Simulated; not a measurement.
## C (Fd-3m): V_C-Si_C, q = −1

One charge state (−1) of a complex in C (Fd-3m), run in a cell of 128 host atoms with 1 site emptied and Si put on another atom's site.

Method: plane-wave PAW DFT, PBEsol; relaxation and single points of a defect supercell at fixed charge in a uniform background.

## Step 1: Starting point

The cell holds 127 atoms: 126 C and 1 Si. Cell: a = 10.052 Å, b = 10.052 Å, c = 10.052 Å, α = 60.0°, β = 60.0°, γ = 60.0°. It derives from C (space group Fd-3m). Nearest the centre at fractional (0.406, 0.531, 0.531): Si54 at 0.77 Å, C53 at 1.94 Å, C85 at 1.94 Å, C84 at 1.94 Å, C55 at 1.94 Å, C78 at 1.94 Å, C61 at 1.94 Å, C56 at 2.63 Å. The cell carries charge −1.

Known beforehand: the electronic dielectric constant, 5.87, and the static one, 5.87, from a response run on this crystal (DFPT, PBEsol) at that run's own cell.

The cell's shortest repeat is 10.1 Å.

Spin is on, and the cell's moment is fixed at 1 μB.

## Step 2: Geometry, PBEsol

Random displacements of about 0.05 Å break the site symmetry at the start, so that the relaxation can reach a distorted minimum if there is one. Forces are taken at one point at (¼, ¼, ¼). The cell holds 1 electron more than the neutral one, with a uniform background that keeps it neutral on the whole. The electron count is odd, so at least one spin is unpaired; this run locks the moment at 1 μB.

The input, qm1_M1.relax/input.yaml:

```yaml
crystal:
  lattice:
    - [0.0, 1.77688093, 1.77688093]
    - [1.77688093, 0.0, 1.77688093]
    - [1.77688093, 1.77688093, 0.0]
  atoms:
    - { symbol: C, position: [0.0, 0.0, 0.0] }
    - { symbol: C, position: [0.25, 0.25, 0.25] }
  supercell: [4, 4, 4]
  defects: [{ vacancy: 84 }, { substitution: { at: 53, symbol: Si } }]
total_charge: -1
basis:
  ecutwfc: 420
  xc_grid: 2
hamiltonian:
  xc: pbesol
  pseudopotentials: { kind: paw, paw: { folder: soft_1 }, xc_functional: pbe }
kpoints:
  mp_grid: { grid: [1, 1, 1], shift: [0.25, 0.25, 0.25] }
magnetization:
  spin_polarized: true
  initial_magnetization: 1
  spin_locking: { lock_magnetization: hard }
scf:
  occupations: { method: fixed }
  max_iter: 80
output:
  forces: true
  charged_corrections:
    epsilon: 5.87
    static_epsilon: 5.87
    defect_position: [0.40625, 0.53125, 0.53125]
relax:
  f_tol: 0.02
  max_steps: 80
  random_displacement: { amplitude: 0.05, seed: 2389 }
checkpoint:
  write: "../qm1_M1.relax.run"
  compress: false
  write_wavefunctions: true
  write_every: 100000
```

The run is started by

```console
dft run input.yaml --threads 4 --pin off --max-ram 15073MiB --backend cpu --events-out ev --progress --plain --runs-dir out
```

Numbers of over 12 decimals in the logs are rounded to 6 here.

Output:

```text
[... repeated set-up lines and file paths are left out, and long positions are rounded to six places ...]
Engine: dft, aarch64-unknown-linux-gnu
Pseudopotentials: kind: paw
Pseudopotential: C, paw, valence charge 4, recommended cutoff 420 eV (normal), soft_1/C.paw
Pseudopotential: Si, paw, valence charge 4, recommended cutoff 420 eV (normal), soft_1/Si.paw
Functional definition: PBEsol
  exchange = pbesol_x
  correlation = pbesol_c
Crystal: 127 atoms, lattice volume = 718.100 Å³
Basis set: ecut = 420 eV, 14163 PW (Γ), exchange–correlation on 144×144×144 points (8 copies of the dense FFT grid, shifted against one another)
Bands: 382, of which v1, the nominal top of the filled ones, is band 255 counted from 1 (254 counted from 0)
Symmetry: 1 space group operations
k-points: 1
Non-local potential: C, projectors of the file, l = 0: 2, l = 1: 2, l = 2: 1
Non-local potential: Si, projectors of the file, l = 0: 2, l = 1: 2, l = 2: 1
PAW form: soft (Blöchl's): semilocal exchange-correlation on the pseudo side does not see the compensation charge
PAW frozen core: C, regenerated for the run's functional, and the local potential with it (the file was generated under x = pbe(κ = 0.804, μ = 0.219515), c = pbe(β = 0.066725))
PAW frozen core: Si, regenerated for the run's functional, and the local potential with it (the file was generated under x = pbe(κ = 0.804, μ = 0.219515), c = pbe(β = 0.066725))
PAW one-centre angular grid: C, 110 points (default); XC on 64 Gauss nodes
PAW one-centre angular grid: Si, 110 points (default); XC on 64 Gauss nodes
Initial density: superposition of atomic densities (chi_scale 0.1, normalization cell, long waves kept (reshape's long-wave potential 0.16 eV rms))
Starting moments: Σ|m| = 1 μB on 127 of 127 sites
Initial wavefunctions: pseudopotential atomic-orbital guess
Functional: x = pbesol(κ = 0.804, μ = 0.123457), c = pbesol(β = 0.046)
SCF iter   1: F=—  HF=-31703.966115 eV  |F-HF|=—  |Δ(HF+E_count)|=         —  Δρ=7.18e-2 (↑7.18e-2 ↓7.14e-2)  dr2=1.09e2  dr2_m=2.02e-1  M=1.000 μB ∫|m|=1.003 μB  β_m=0.30  ethr=3.10e-3  ⟨swp⟩=5.0  Hψ=2588  notcnv=0  defer=246
preconditioner: auto → Resta (q_TF=auto, 2.576 Å⁻¹)  ε∞=4.3  [insulator: Δε(μ)=0.125 eV  Ē_g=17.123 eV  n_scr=180 (ndim 8)  ℏωp=31.3 eV  f_vac=0.000  ε∞_Penn≈4.3]
spin=Collinear: Resta preconditioning applied to the charge; magnetization (m = ρ↑ − ρ↓) channel mixes plain (no charge-response kernel on spin).
SCF iter   2: F=—  HF=-31684.295925 eV  |F-HF|=—  |Δ(HF+E_count)|=    1.97e1  Δρ=5.18e-2 (↑5.16e-2 ↓5.18e-2)  dr2=5.63e1  dr2_m=1.59e-1  M=1.000 μB ∫|m|=1.016 μB  β_m=0.65  ethr=3.10e-3  ⟨swp⟩=3.0  Hψ=1304  notcnv=0  defer=246
SCF iter   3: F=—  HF=-31665.325066 eV  |F-HF|=—  |Δ(HF+E_count)|=    1.90e1  Δρ=2.50e-2 (↑1.11e-2 ↓2.50e-2)  dr2=1.25e1  dr2_m=4.81e-1  M=1.000 μB ∫|m|=1.157 μB  β_m=0.54  ethr=3.10e-3  ⟨swp⟩=3.0  Hψ=1845  notcnv=0  defer=246
SCF iter   4: F=—  HF=-31663.399190 eV  |F-HF|=—  |Δ(HF+E_count)|=    1.93e0  Δρ=1.51e-2 (↑3.86e-3 ↓1.51e-2)  dr2=3.09e0  dr2_m=3.00e-1  M=1.000 μB ∫|m|=1.138 μB  β_m=0.77  ethr=2.45e-3  ⟨swp⟩=3.0  Hψ=716  notcnv=0  defer=247
SCF iter   5: F=—  HF=-31663.213801 eV  |F-HF|=—  |Δ(HF+E_count)|=   1.85e-1  Δρ=5.96e-3 (↑2.03e-3 ↓5.96e-3)  dr2=6.19e-1  dr2_m=3.53e-2  M=1.000 μB ∫|m|=1.112 μB  β_m=0.70  ethr=6.07e-4  ⟨swp⟩=3.5  Hψ=870  notcnv=0  defer=250
SCF iter   6: F=—  HF=-31663.158438 eV  |F-HF|=—  |Δ(HF+E_count)|=   5.54e-2  Δρ=5.62e-3 (↑1.10e-3 ↓5.62e-3)  dr2=3.66e-1  dr2_m=5.49e-2  M=1.000 μB ∫|m|=1.132 μB  β_m=0.66  ethr=1.22e-4  ⟨swp⟩=3.0  Hψ=721  notcnv=0  defer=251
SCF iter   7: F=—  HF=-31663.161322 eV  |F-HF|=—  |Δ(HF+E_count)|=   2.88e-3  Δρ=2.34e-3 (↑4.75e-4 ↓2.34e-3)  dr2=5.87e-2  dr2_m=1.06e-2  M=1.000 μB ∫|m|=1.123 μB  β_m=0.66  ethr=7.18e-5  ⟨swp⟩=2.5  Hψ=550  notcnv=0  defer=251
SCF iter   8: F=—  HF=-31663.162887 eV  |F-HF|=—  |Δ(HF+E_count)|=   1.57e-3  Δρ=2.12e-3 (↑2.40e-4 ↓2.12e-3)  dr2=5.30e-2  dr2_m=7.27e-3  M=1.000 μB ∫|m|=1.128 μB  β_m=0.83  ethr=1.15e-5  ⟨swp⟩=3.0  Hψ=702  notcnv=0  defer=251
SCF iter   9: F=—  HF=-31663.162547 eV  |F-HF|=—  |Δ(HF+E_count)|=   3.40e-4  Δρ=9.54e-4 (↑1.16e-4 ↓9.54e-4)  dr2=1.22e-2  dr2_m=1.36e-3  M=1.000 μB ∫|m|=1.131 μB  β_m=0.87  ethr=1.04e-5  ⟨swp⟩=2.5  Hψ=544  notcnv=0  defer=251
SCF iter  10: F=—  HF=-31663.161967 eV  |F-HF|=—  |Δ(HF+E_count)|=   5.80e-4  Δρ=7.59e-4 (↑4.79e-5 ↓7.59e-4)  dr2=6.70e-3  dr2_m=9.44e-4  M=1.000 μB ∫|m|=1.135 μB  β_m=0.71  ethr=2.40e-6  ⟨swp⟩=2.5  Hψ=620  notcnv=0  defer=250
SCF iter  11: F=—  HF=-31663.161082 eV  |F-HF|=—  |Δ(HF+E_count)|=   8.85e-4  Δρ=4.05e-4 (↑2.64e-5 ↓4.05e-4)  dr2=1.90e-3  dr2_m=2.70e-4  M=1.000 μB ∫|m|=1.136 μB  β_m=0.86  ethr=1.32e-6  ⟨swp⟩=1.5  Hψ=780  notcnv=0  defer=248
SCF iter  12: F=—  HF=-31663.161045 eV  |F-HF|=—  |Δ(HF+E_count)|=   3.76e-5  Δρ=1.39e-4 (↑6.54e-6 ↓1.39e-4)  dr2=2.19e-4  dr2_m=3.13e-5  M=1.000 μB ∫|m|=1.137 μB  β_m=0.78  ethr=3.73e-7  ⟨swp⟩=2.5  Hψ=713  notcnv=0  defer=248
SCF iter  13: F=—  HF=-31663.161042 eV  |F-HF|=—  |Δ(HF+E_count)|=   2.44e-6  Δρ=5.66e-5 (↑2.69e-6 ↓5.66e-5)  dr2=3.56e-5  dr2_m=5.34e-6  M=1.000 μB ∫|m|=1.137 μB  β_m=0.89  ethr=4.30e-8  ⟨swp⟩=1.5  Hψ=540  notcnv=0  defer=248
SCF iter  14: F=—  HF=-31663.161042 eV  |F-HF|=—  |Δ(HF+E_count)|=   4.36e-7  Δρ=1.34e-5 (↑1.39e-6 ↓1.34e-5)  dr2=2.03e-6  dr2_m=3.07e-7  M=1.000 μB ∫|m|=1.137 μB  β_m=0.88  ethr=1.96e-9  ⟨swp⟩=2.0  Hψ=1707  notcnv=0
SCF iter  15: F=-31663.161042 eV  HF=-31663.161042 eV  |F-HF|=5.33e-9  |Δ(HF+E_count)|=   2.26e-8  Δρ=6.71e-7 (↑4.38e-7 ↓6.71e-7)  dr2=8.45e-9  dr2_m=1.07e-9  M=1.000 μB ∫|m|=1.137 μB  ethr=3.99e-10  ⟨swp⟩=2.5  Hψ=1219  notcnv=0
SCF 1 converged in 15 iterations: F = -31663.161042 eV  dr2 = 8.45e-9
  greatest PAW one-centre occupation: 0.762 electrons in one spin orbital (limit 2), on the Si atom at site 53 (counted from 0), in its partial waves of l = 0
relax step   1: F+E_penalty+E_count = -31663.16104202 eV  Δ(F+E_penalty+E_count) = +0.000e0 eV  max|allowed force component| = 1.194e1 eV/Å  Δτ_max = 0.0000 Å  (15 SCF iters, dr2 threshold 1.00e-5 eV, accepted)
[... the SCF cycles and remarks between the steps are left out from here to the last step ...]
relax step   2: F+E_penalty+E_count = -31672.81748091 eV  Δ(F+E_penalty+E_count) = -9.656e0 eV  max|allowed force component| = 7.564e0 eV/Å  Δτ_max = 0.1422 Å  (7 SCF iters, dr2 threshold 1.00e-4 eV, accepted)
relax step   3: F+E_penalty+E_count = -31676.21205685 eV  Δ(F+E_penalty+E_count) = -3.395e0 eV  max|allowed force component| = 4.522e0 eV/Å  Δτ_max = 0.1969 Å  (7 SCF iters, dr2 threshold 1.00e-4 eV, accepted)
relax step   4: F+E_penalty+E_count = -31677.31083231 eV  Δ(F+E_penalty+E_count) = -1.099e0 eV  max|allowed force component| = 3.080e0 eV/Å  Δτ_max = 0.2000 Å  (7 SCF iters, dr2 threshold 1.00e-4 eV, accepted)
relax step   5: F+E_penalty+E_count = -31677.94820994 eV  Δ(F+E_penalty+E_count) = -6.374e-1 eV  max|allowed force component| = 6.984e-1 eV/Å  Δτ_max = 0.2000 Å  (7 SCF iters, dr2 threshold 1.00e-4 eV, accepted)
relax step   6: F+E_penalty+E_count = -31678.00131088 eV  Δ(F+E_penalty+E_count) = -5.310e-2 eV  max|allowed force component| = 1.931e-1 eV/Å  Δτ_max = 0.0640 Å  (7 SCF iters, dr2 threshold 3.05e-5 eV, accepted)
relax step   7: F+E_penalty+E_count = -31677.99941239 eV  Δ(F+E_penalty+E_count) = +1.898e-3 eV  max|allowed force component| = 2.866e-1 eV/Å  Δτ_max = 0.0159 Å  (6 SCF iters, dr2 threshold 2.33e-6 eV, rejected (line search))
relax step   8: F+E_penalty+E_count = -31678.00549457 eV  Δ(F+E_penalty+E_count) = -4.184e-3 eV  max|allowed force component| = 3.290e-2 eV/Å  Δτ_max = 0.0078 Å  (6 SCF iters, accepted)
SCF iter   1: F=—  HF=-31678.006519 eV  |F-HF|=—  |Δ(HF+E_count)|=         —  Δρ=1.68e-4 (↑1.22e-4 ↓1.68e-4)  dr2=3.85e-4  dr2_m=2.60e-5  M=1.000 μB ∫|m|=1.108 μB  β_m=0.30  ethr=8.18e-7  ⟨swp⟩=5.0  Hψ=1423  notcnv=0  defer=251
SCF iter   2: F=—  HF=-31678.006457 eV  |F-HF|=—  |Δ(HF+E_count)|=   6.15e-5  Δρ=1.02e-4 (↑8.86e-5 ↓1.02e-4)  dr2=1.41e-4  dr2_m=8.27e-6  M=1.000 μB ∫|m|=1.108 μB  β_m=0.53  ethr=7.57e-8  ⟨swp⟩=1.5  Hψ=786  notcnv=0  defer=251
SCF iter   3: F=—  HF=-31678.006417 eV  |F-HF|=—  |Δ(HF+E_count)|=   4.00e-5  Δρ=2.95e-5 (↑2.20e-5 ↓2.95e-5)  dr2=1.11e-5  dr2_m=9.25e-7  M=1.000 μB ∫|m|=1.108 μB  β_m=0.56  ethr=2.77e-8  ⟨swp⟩=2.5  Hψ=803  notcnv=0  defer=251
SCF iter   4: F=—  HF=-31678.005713 eV  |F-HF|=—  |Δ(HF+E_count)|=   7.04e-4  Δρ=4.39e-6 (↑4.39e-6 ↓3.82e-6)  dr2=2.08e-7  dr2_m=1.62e-8  M=1.000 μB ∫|m|=1.108 μB  β_m=0.70  ethr=2.18e-9  ⟨swp⟩=2.5  Hψ=955  notcnv=0  defer=251
iter 5 did not close the SCF: its close was put off for a magnetic moment that had not settled (scf_convergence_deferred on its scf_iter line)
SCF iter   5: F=-31678.005713 eV  HF=-31678.005713 eV  |F-HF|=2.35e-9  |Δ(HF+E_count)|=   1.76e-8  Δρ=1.12e-6 (↑1.12e-6 ↓1.11e-6)  dr2=1.60e-8  dr2_m=2.33e-9  M=1.000 μB ∫|m|=1.108 μB  β_m=0.77  ethr=1.96e-11  ⟨swp⟩=4.0  Hψ=1791  notcnv=0
SCF iter   6: F=-31678.005713 eV  HF=-31678.005713 eV  |F-HF|=5.49e-10  |Δ(HF+E_count)|=   2.59e-9  Δρ=2.80e-7 (↑2.20e-7 ↓2.80e-7)  dr2=1.19e-9  dr2_m=1.63e-10  M=1.000 μB ∫|m|=1.108 μB  ethr=3.15e-12  ⟨swp⟩=1.0  Hψ=1727  notcnv=0
SCF 9 converged in 6 iterations: F = -31678.005713 eV  dr2 = 1.19e-9
relax step   9: F+E_penalty+E_count = -31678.00571307 eV  Δ(F+E_penalty+E_count) = -2.185e-4 eV  max|allowed force component| = 1.614e-2 eV/Å  Δτ_max = 0.0022 Å  (6 SCF iters, accepted)
NSCF: frozen V_eff on 1 k-points
the band table was solved once a step of the walk had ended and its energy, with any forces and stress, was formed, with the checks that follow a solve (3573 applications of the Hamiltonian). They found nothing against the state; [...]
SCF converged after 6 iterations
Stability checked in part: among states of this total moment the steps that led to this state did not find it unstable. No probe was made; neither looks for a lower state of another moment (fixed_total_moment; see scf.lower_state_search)
Magnetization: 1.0000 μB (255.0000 up, 254.0000 down)
Absolute magnetization: 1.1125 μB (∫|ρ↑−ρ↓|, with the PAW one-centre terms)
Spin contamination: 0.0014 ħ² per cell (⟨S²⟩ above its minimum at these occupations)
Per-site moments (μB) at R_I (Å): [(0.000354729, 0.634605), (0.000324593, 0.634668), (0.000157567, 0.634151), [... 124 left out ...]
Free energy (F): -31678.005713 eV
Harris-Foulkes:  -31678.005713 eV  (|F-HF|=5.49e-10)
Internal energy: -31678.005713 eV  (E = F + TS)
E sigma→0 (E₀):  -31678.005713 eV
Fermi energy:    14.321816 (↑ 14.300221, ↓ 14.321816) eV
--- Per-component energies (eV) ---
  E_band       = 2288.296348
  E_kinetic    = 11437.405716
  E_local      = -7063.905430  (includes V_loc(G=0)·N_el)
  E_nonlocal   = 2921.731724
  E_hartree    = 1731.924213
  E_xc         = -6053.816610
  E_vxc        = -7479.886272  (∫ρ·V_xc dr)
  E_paw        = -12608.100876  (= ΣΔE_a)
  E_vpaw       = -990.900420  (= ΣTr[D̂ρ^β])
  E_aug_tail   = 0.002606  (compensation charges beyond the density's cutoff)
  E_ewald      = -22045.937278
  E_core_change = 2.690222  (= ΣΔE_core)
  E_smearing   = -0.000000  (= −TS)
  E_closure    = -0.000000  (closes the sum)
  E_deformation_potential = -21.817557  (in the stress; not in F)
  Σ components = -31678.005713   (vs F -31678.005713, Δ=0.00e0)
--- Forces (eV/Å), atoms counted from 1 ---
  atom   1  C      0.00103670    -0.00011537    -0.00006098
  atom   2  C      0.00154137     0.00016379    -0.00028620
  [... 50 atoms left out ...]
  atom  53  C     -0.00388614    -0.00245326    -0.00227229
  atom  54  Si    -0.01614312    -0.00525032    -0.00849939
  atom  55  C      0.00009040    -0.00062628    -0.00378559
  [... 5 atoms left out ...]
  atom  61  C     -0.00364833    -0.00069431    -0.00137162
  [... 16 atoms left out ...]
  atom  78  C      0.00192099    -0.00601526    -0.00230261
  atom  79  C     -0.00433172     0.00381089    -0.00243966
  [... 4 atoms left out ...]
  atom  84  C     -0.00055415    -0.00337358    -0.00282628
  atom  85  C      0.00831545     0.00699755     0.00981430
  atom  86  C      0.00373913     0.00737264    -0.00098883
  [... 5 atoms left out ...]
  atom  92  C      0.00230469     0.00004583     0.00288051
  [... 35 atoms left out ...]
  max |Σ_I F_I| component: 1.50e-5 eV/Å
--- Charged-cell corrections in eV (Makov–Payne, q = -1.000 e, ε = 5.870) ---
  F (periodic)     = -31678.005713  (uncorrected; the corrections below are reported, never added to it)
  E_corr1          = +0.395605  (monopole, q²α_M/2εL)
  F Makov-Payne    = -31677.610108  (F + E_corr1; no measured alignment; for a localised charge, not one spread in a band: unchecked)
  no potential alignment in this run, which stands beside a crystal: run the host's input off dft write-host-input, and read the two finished runs by dft place-levels (neither reads a slab, a wire or a sheet, whose cell leaves a vacuum)
--- Band table (eV) ---
  k-point 0 ↑: bands = ["-8.0908", "-7.2285", "-6.6850", "-6.6840", [... 374 left out ...] "24.2767", "24.4223", "24.4336", "24.4527"]
  k-point 0 ↓: bands = ["-8.0839", "-7.2207", "-6.6778", "-6.6749", [... 374 left out ...] "24.2832", "24.4307", "24.4431", "24.4585"]
--- Relaxed structure (9 steps of the walk, 8 accepted, 0 SCFs on fresh bases) ---
  F+E_penalty+E_count = -31678.00571307 eV   max|allowed force component| = 1.614e-2 eV/Å
  atoms:
    - { symbol: C, position: [-0.000372, -6.0532669930894094e-5, 0.000413] }
    - { symbol: C, position: [0.062323, 0.062444, 0.062916] }
    [... 50 atoms left out ...]
    - { symbol: C, position: [0.257484, 0.492879, 0.493359] }
    - { symbol: Si, position: [0.405864, 0.531263, 0.531715] }
    - { symbol: C, position: [0.255561, 0.493677, 0.759226] }
    [... 5 atoms left out ...]
    - { symbol: C, position: [0.255548, 0.758771, 0.494151] }
    [... 16 atoms left out ...]
    - { symbol: C, position: [0.556246, 0.303662, 0.569225] }
    - { symbol: C, position: [0.498987, 0.246010, 0.753764] }
    [... 4 atoms left out ...]
    - { symbol: C, position: [0.556258, 0.568756, 0.304127] }
    - { symbol: C, position: [0.554305, 0.569527, 0.569997] }
    - { symbol: C, position: [0.499474, 0.501919, 0.753861] }
    [... 5 atoms left out ...]
    - { symbol: C, position: [0.499481, 0.753401, 0.502380] }
    [... 35 atoms left out ...]
```

The job ended after 5.3 min (4 threads of Arm Neoverse V2, shared host; peak memory 3.3 GiB).

Relaxation path:

```
step  energy less that of the first step (eV)  largest force component (eV/Å)
   1                                   0.0000                         11.9426
   2                                  -9.6564                          7.5640
   3                                 -13.0510                          4.5220
   4                                 -14.1498                          3.0801
   5                                 -14.7872                          0.6984
   6                                 -14.8403                          0.1931
   7                                 -14.8384                          0.2866
   8                                 -14.8445                          0.0329
   9                                 -14.8447                          0.0161
```

Relaxation step 7 was tried and not accepted.

The atoms that moved most (Å, from the sites as typed, ahead of the random displacement, the mean shift of all atoms taken out):

```
atom      dx      dy      dz  length
Si54  -0.440   0.441   0.441   0.763
 C78  -0.014  -0.001  -0.108   0.109
 C84  -0.014  -0.108  -0.001   0.109
 C85   0.104  -0.009  -0.009   0.105
 C61   0.021  -0.006   0.101   0.103
 C55   0.021   0.101  -0.006   0.103
 C53  -0.097   0.002   0.002   0.097
C116   0.034  -0.038  -0.038   0.063
```

The largest force component ends at 0.0161 eV/Å, within the tolerance of 0.02 eV/Å. The energy fell by 14.84 eV, counted from the randomly displaced start.

The atoms nearest to the centre after the run:

```
atom  distance (Å)
Si54         0.004
 C85         1.954
 C53         1.955
 C84         1.973
 C78         1.976
 C61         1.978
 C55         1.981
 C90         2.659
 C60         2.660
 C79         2.663
 C48         2.665
 C83         2.668
 C52         2.668
 C92         2.669
 C77         2.670
 C46         2.670
```

Among the atoms that came to bonding distance: C78–Si54 1.98 Å (from 2.51); C84–Si54 1.98 Å (from 2.51); C85–Si54 1.95 Å (from 2.51).

[end of part 1 of 2]

[Logs are printed without paths, hosts, clocks, repeated set-up lines and the standing remarks that a program may print on its own settings, such as how far it seeks lower states.]

[Hosts, paths, dates, database ids (printed as entryN), source tags and the programs' standing remarks are cut or masked in the printed files.]

[A defect's name tells the site on which it was built; relaxed atoms can leave that site.]

[For some hosts the program warned that the k-mesh of the response run may be too coarse for force constants and the static dielectric constant; such warnings are not shown here.]
